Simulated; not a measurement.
# ScBi (Fm-3m): phonons and vibrational spectra

Aim: the phonons of ScBi (Fm-3m) at a cell relaxed beforehand at this level. After the zone centre comes a 4×4×4 q mesh on a 12×12×12 k mesh.

Main program and level: unnamed code; DFT PBEsol, scalar-relativistic, plane waves, PAW; PAW set soft_1.

## Step 1: Set-up

The structure is cubic, space group Fm-3m (No. 225). The conventional cell has a = 5.941 Å, b = 5.941 Å, c = 5.941 Å, α = 90.00°, β = 90.00°, γ = 90.00°. Sc has 6 Bi at 2.97 Å nearest. Nearest to Bi lie 6 Sc at 2.97 Å. Farther neighbours are not listed.

## Step 2: Zone-centre response

The cell comes from relaxations at this level that are not shown. The zone centre comes first: it holds the modes that light can see, as far as symmetry allows. No field response is asked, since the mesh shows no gap.

input.yaml reads:

```yaml
crystal:
  lattice:
    - [0.0, 2.9704017169, 2.9704017169]
    - [2.9704017169, 0.0, 2.9704017169]
    - [2.9704017169, 2.9704017169, 0.0]
  atoms:
    - { symbol: Sc, position: [0.5, 0.5, 0.5] }
    - { symbol: Bi, position: [0.0, 0.0, 0.0] }
kpoints:
  mp_grid: { grid: [12, 12, 12] }
hamiltonian:
  xc: pbesol
  pseudopotentials: { kind: paw, paw: { folder: soft_1 }, xc_functional: pbe }
scf:
  occupations: { method: methfessel_paxton, width: 0.2 }
output:
  eigenvalues: true
phonons:
  method: dfpt
```

Run with:

```bash
$ dft run input.yaml --threads 4 --pin off --max-ram 10240MiB --backend cpu --events-out ev --progress --plain --runs-dir out
```

Numbers of over 12 decimals in the logs are rounded to 6 here.

The program printed:

```text
Engine: dft, aarch64-unknown-linux-gnu
Pseudopotentials: kind: paw
Pseudopotential: Sc, paw, valence charge 11, recommended cutoff 420 eV (normal), soft_1/Sc.paw
Pseudopotential: Bi, paw, valence charge 15, recommended cutoff 420 eV (normal), soft_1/Bi.paw
Functional definition: PBEsol
  exchange = pbesol_x
  correlation = pbesol_c
Crystal: 2 atoms, lattice volume = 52.417 Å³
Basis set: ecut = 420 eV, 965 PW (Γ), exchange–correlation on 60×60×60 points (8 copies of the dense FFT grid, shifted against one another)
Bands: 17, of which v1, the nominal top of the filled ones, is band 13 counted from 1 (12 counted from 0)
Symmetry: 48 space group operations
k-points: 163 of 1728 (irreducible under 8 space group operations, time reversal used)
Non-local potential: Sc, projectors of the file, l = 0: 3, l = 1: 2, l = 2: 3, l = 3: 1
Non-local potential: Bi, projectors of the file, l = 0: 2, l = 1: 2, l = 2: 2, l = 3: 1
PAW form: soft (Blöchl's): semilocal exchange-correlation on the pseudo side does not see the compensation charge
PAW frozen core: Sc, regenerated for the run's functional, and the local potential with it (the file was generated under x = pbe(κ = 0.804, μ = 0.219515), c = pbe(β = 0.066725))
PAW frozen core: Bi, regenerated for the run's functional, and the local potential with it (the file was generated under x = pbe(κ = 0.804, μ = 0.219515), c = pbe(β = 0.066725))
PAW one-centre angular grid: Sc, 590 points (default); XC on 64 Gauss nodes
PAW one-centre angular grid: Bi, 590 points (default); XC on 64 Gauss nodes
Initial density: superposition of atomic densities (chi_scale 0.1, normalization cell, long waves kept (reshape's long-wave potential 0.00 eV rms))
Initial wavefunctions: pseudopotential atomic-orbital guess
Functional: x = pbesol(κ = 0.804, μ = 0.123457), c = pbesol(β = 0.046)
SCF iter   1: F=—  HF=-14357.534335 eV  |F-HF|=—  |Δ(HF+E_count)|=         —  Δρ=3.66e-2  dr2=1.02e0  ethr=3.10e-3  ⟨swp⟩=5.0  Hψ=11687  notcnv=0
preconditioner: auto → Kerker (q_TF=auto, 2.427 Å⁻¹)  [metal: Δε(μ)=0.078 eV  Ē_g=14.826 eV  σ=0.200 eV  W_gap=0.31  n_scr=14 (ndim 8)  ℏωp=21.8 eV  f_vac=0.000  D(μ)=0.54/eV (n_scr^D=0)]
SCF iter   2: F=—  HF=-14357.304771 eV  |F-HF|=—  |Δ(HF+E_count)|=   2.30e-1  S|Δr|=    0.00e0  Δρ=1.52e-2  dr2=9.69e-2  ethr=3.10e-3  ⟨swp⟩=2.6  Hψ=5705  notcnv=0
SCF iter   3: F=—  HF=-14357.303662 eV  |F-HF|=—  |Δ(HF+E_count)|=   1.11e-3  S|Δr|=    0.00e0  Δρ=7.04e-3  dr2=1.68e-2  ethr=3.73e-4  ⟨swp⟩=3.0  Hψ=4874  notcnv=0
SCF iter   4: F=—  HF=-14357.306707 eV  |F-HF|=—  |Δ(HF+E_count)|=   3.05e-3  S|Δr|=    0.00e0  Δρ=1.30e-3  dr2=7.85e-4  ethr=6.47e-5  ⟨swp⟩=3.0  Hψ=4699  notcnv=0
SCF iter   5: F=—  HF=-14357.306875 eV  |F-HF|=—  |Δ(HF+E_count)|=   1.68e-4  S|Δr|=    0.00e0  Δρ=3.11e-4  dr2=7.25e-5  ethr=3.02e-6  ⟨swp⟩=2.0  Hψ=3069  notcnv=0
SCF iter   6: F=—  HF=-14357.306871 eV  |F-HF|=—  |Δ(HF+E_count)|=   4.10e-6  S|Δr|=    0.00e0  Δρ=7.86e-5  dr2=4.99e-6  ethr=2.79e-7  ⟨swp⟩=2.1  Hψ=3508  notcnv=0
SCF iter   7: F=—  HF=-14357.306860 eV  |F-HF|=—  |Δ(HF+E_count)|=   1.02e-5  S|Δr|=    0.00e0  Δρ=2.40e-5  dr2=2.76e-7  ethr=1.92e-8  ⟨swp⟩=2.0  Hψ=3263  notcnv=0
SCF iter   8: F=—  HF=-14357.306867 eV  |F-HF|=—  |Δ(HF+E_count)|=   6.18e-6  S|Δr|=    0.00e0  Δρ=3.30e-6  dr2=9.15e-9  ethr=1.06e-9  ⟨swp⟩=2.0  Hψ=4744  notcnv=0
SCF iter   9: F=—  HF=-14357.306867 eV  |F-HF|=—  |Δ(HF+E_count)|=  3.82e-11  S|Δr|=    0.00e0  Δρ=6.46e-7  dr2=3.60e-10  ethr=3.52e-11  ⟨swp⟩=2.1  Hψ=3475  notcnv=0
SCF iter  10: F=-14357.306867 eV  HF=-14357.306867 eV  |F-HF|=5.46e-12  |Δ(HF+E_count)|=  2.73e-11  S|Δr|=    0.00e0  Δρ=4.42e-8  dr2=6.48e-13  ethr=1.00e-12  ⟨swp⟩=4.3  Hψ=12895  notcnv=0
the search or the solves at the SCF's close seem to have found levels that the self-consistency loop had missed (the run counts 1). By its estimate they hold under 1e-12 electrons; where the run keeps them, the occupations were computed again with them
SCF 1 converged in 10 iterations: F = -14357.306867 eV  dr2 = 6.48e-13
  greatest PAW one-centre occupation: 0.998 electrons in one spin orbital (limit 2), on the Sc atom at site 0 (counted from 0), in its partial waves of l = 0
DFPT response loops at Γ: preconditioner auto → Kerker (q_TF=auto, 2.427 Å⁻¹) (partly filled bands, converged f_vac=0.000); β = 1.00, the filter's whole step (`scf.mixing.beta` (0.50) is not read by the response loops under this deck's `scf.mixing.preconditioner`; to damp them name `kerker` or `kerker_dos`, under which they read `scf.mixing.beta`, and type it under 1.00, their step now; both keys bind the ground state too); Broyden in place of MSR1
SCF converged after 10 iterations
Stability not checked: this state was not tested for a lower state beside it, because cold or Methfessel-Paxton smearing, or corrected tetrahedra, fill the levels in a way that the test cannot read (fill_not_monotonic; see scf.lower_state_search)
Free energy (F): -14357.306867 eV
Harris-Foulkes:  -14357.306867 eV  (|F-HF|=5.46e-12)
Internal energy: -14357.307042 eV  (E = F + TS)
E sigma→0 (E₀):  -14357.306910 eV
Entropy (-TS):   0.000175 eV (0.088 meV/atom)
Fermi energy:    11.167345 eV
Step filling:    the computed levels leave a gap of 0.0733 eV = 0.4 smearing widths at the electron count; against every level under it full and every level over it empty, smearing changes F+E_penalty+E_count by +0.090 meV and its σ→0 estimate by +0.046 meV
--- Per-component energies (eV) ---
  E_band       = -236.376788
  E_kinetic    = 466.108634
  E_local      = -2060.962057  (includes V_loc(G=0)·N_el)
  E_nonlocal   = 553.443074
  E_hartree    = 757.132134
  E_xc         = -235.304130
  E_vxc        = -236.117498  (∫ρ·V_xc dr)
  E_paw        = -11479.564324  (= ΣΔE_a)
  E_vpaw       = -473.113475  (= ΣTr[D̂ρ^β])
  E_aug_tail   = 0.000265  (compensation charges beyond the density's cutoff)
  E_ewald      = -2358.379459
  E_core_change = 0.218820  (= ΣΔE_core)
  E_smearing   = 0.000175  (= −TS)
  E_closure    = -0.000000  (closes the sum)
  Σ components = -14357.306867   (vs F -14357.306867, Δ=0.00e0)
--- Band table (eV; the first three rows and the last of 163) ---
  k-point 0: bands = [... 9 lower, -0.6537, 11.8849, 11.8849, 11.8849, 12.3253, 12.3253, 12.5109, 12.5109]
  k-point 1: bands = [... 9 lower, -0.5845, 11.1831, 11.5308, 11.5308, 12.0319, 12.0319, 12.4430, 13.2685]
  k-point 2: bands = [... 9 lower, -0.3846, 9.8691, 10.8539, 10.8539, 12.1463, 12.1463, 12.4428, 14.1426]
  k-point 162: bands = [... 9 lower, 0.8573, 8.2239, 8.2239, 8.8108, 12.7798, 12.7798, 13.1214, 13.2128]
--- Phonons (Γ-DFPT): 2 representative perturbations + reference, on 163 of 1728 k-points (Σ response iterations 6) ---
  k mesh reduced under 8 symmetry operations, with k and −k counted as one. Each operation leaves every solved perturbation unchanged. A smaller set is not used because it would not reduce the number of displacements times k-points to solve
  ASR residual: 2.921e-5 → 0.000e0 eV/Å²; symmetrization residual: 2.598e-6 eV/Å²
  ASR residual per site (eV/Å²): 5.25e-6 2.92e-5
  Γ frequencies (cm⁻¹): 0.00 0.00 0.00 194.86 194.86 194.86
  non-analytic LO–TO correction: not included (Born effective charges unavailable; polar crystals: no LO–TO splitting at Γ)
```

The job ended after 13 s (4 threads of Arm Neoverse V1, shared host; peak memory 0.73 GiB; 46 s of CPU time).

Reading the cycles: dr2 is the Hartree energy of the density residual (eV), the measure of convergence; HF is the Harris–Foulkes estimate of the energy, which meets the free energy F at convergence.

Numbers from this step:

- volume per atom: 26.21 Å³
- gap on the k-mesh: 0 eV
- sum-rule residual before enforcement: 2.92e-5 eV/Å²
- point group: m-3m
- highest optical mode at the zone centre (no LO-TO term): 194.9 cm⁻¹
- lowest optical zone-centre mode: 194.9 cm⁻¹

Patterns of degenerate modes are one choice out of their space. Modes at Γ, with each element's share of the kinetic energy:

| mode | frequency (cm⁻¹) | symmetry | Sc % | Bi % |
| --- | --- | --- | --- | --- |
| 1 | 0.0 | acoustic | 18 | 82 |
| 2 | 0.0 | acoustic | 18 | 82 |
| 3 | 0.0 | acoustic | 18 | 82 |
| 4 | 194.9 | T1u | 82 | 18 |
| 5 | 194.9 | T1u | 82 | 18 |
| 6 | 194.9 | T1u | 82 | 18 |

Displacements in mode 5 (194.9 cm⁻¹), the largest set to 1:
```
Sc1  0.00  0.17  1.00
Bi2  0.00 -0.04 -0.22
```

Before it was imposed, the acoustic sum rule was missed by 2.9e-5 eV/Å². Small misses are needed for a sound result but don't prove that mesh and cutoff are converged. The lowest optical mode is real, 195 cm⁻¹.

[end of part 1 of 2]

[Logs are printed without paths, hosts, clocks, repeated set-up lines and the standing remarks that a program may print on its own settings, such as how far it seeks lower states.]

[Hosts, paths, dates, database ids (printed as entryN), source tags and the programs' standing remarks are cut or masked in the printed files.]
